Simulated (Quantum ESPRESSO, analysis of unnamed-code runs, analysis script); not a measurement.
## V_Mg-V_H in MgH2 (P4_2/mnm): levels at two cutoffs (Quantum ESPRESSO)

The cell holds 70 atoms: 23 Mg and 47 H. Cell: a = 8.950 Å, b = 8.950 Å, c = 9.023 Å, α = 90.0°, β = 90.0°, γ = 90.0°. It derives from MgH2 (space group P4_2/mnm). Nearest the centre at fractional (0.576, 0.576, 0.667): H34 at 2.22 Å, H54 at 2.24 Å, H28 at 2.24 Å, H48 at 2.25 Å, Mg67 at 2.85 Å, H15 at 2.86 Å, Mg61 at 2.86 Å, Mg56 at 3.10 Å.

```
method                                   : Quantum ESPRESSO plane-wave DFT, PBEsol, GBRV 1.5 PBEsol potentials; relaxation of all atoms of a defect supercell (and 2 further levels or steps)
program                                  : Quantum ESPRESSO 7.5 and analysis script
settings of one run                      : k points one point (1/4, 1/4, 1/4), cutoff 544.228 eV, 143 bands, potential files H: h_pbesol_v1.4.uspp.F.UPF, Mg: mg_pbesol_v1.4.uspp.F.UPF, valence H: 1.0, Mg: 10.0 e, potential kinds H: us, Mg: us, pp set GBRV 1.5 PBEsol, ecut scale 0.9, twin task dl-ca4eb880874f256a, cell from relaxed with Quantum ESPRESSO at this level in an earlier run
cost                                     : 10 runs, 59 min in all on 4 MPI ranks of Arm Neoverse V2, shared host (the runs of this entry)
notes                                    : Of the steps between neighbouring charges, (+1/0) (3.71 eV) and (−1/−2) (3.57 eV) lie outside the gap. Where such a step puts a carrier into a host band, it costs more at these k-points than at the band edge (no band-filling term is applied), and its value means little; where the carrier stays bound, the too small gap or a large relaxation puts the step outside. Keep in mind: one k-point off the zone centre stands for the whole zone; periodic copies of the defect are only 9.0 Å apart; PBEsol makes the gap too small and tends to spread out bound carriers.
difference in the gap                    : 0.003 eV
largest difference in a level            : 0.004 eV
largest difference in a formation energy : 0.085 eV
```

The corrected levels differ by at most 0.004 eV, the gaps by 0.003 eV and the formation energies by 0.085 eV. The cutoff of 27 Ry gives (+1/−1) at 2.05 eV above the valence top, in a gap of 3.52 eV (charges −2 to +1 were run).

[Logs are printed without paths, hosts, clocks, repeated set-up lines and the standing remarks that a program may print on its own settings, such as how far it seeks lower states.]

[Hosts, paths, dates, database ids (printed as entryN), source tags and the programs' standing remarks are cut or masked in the printed files.]
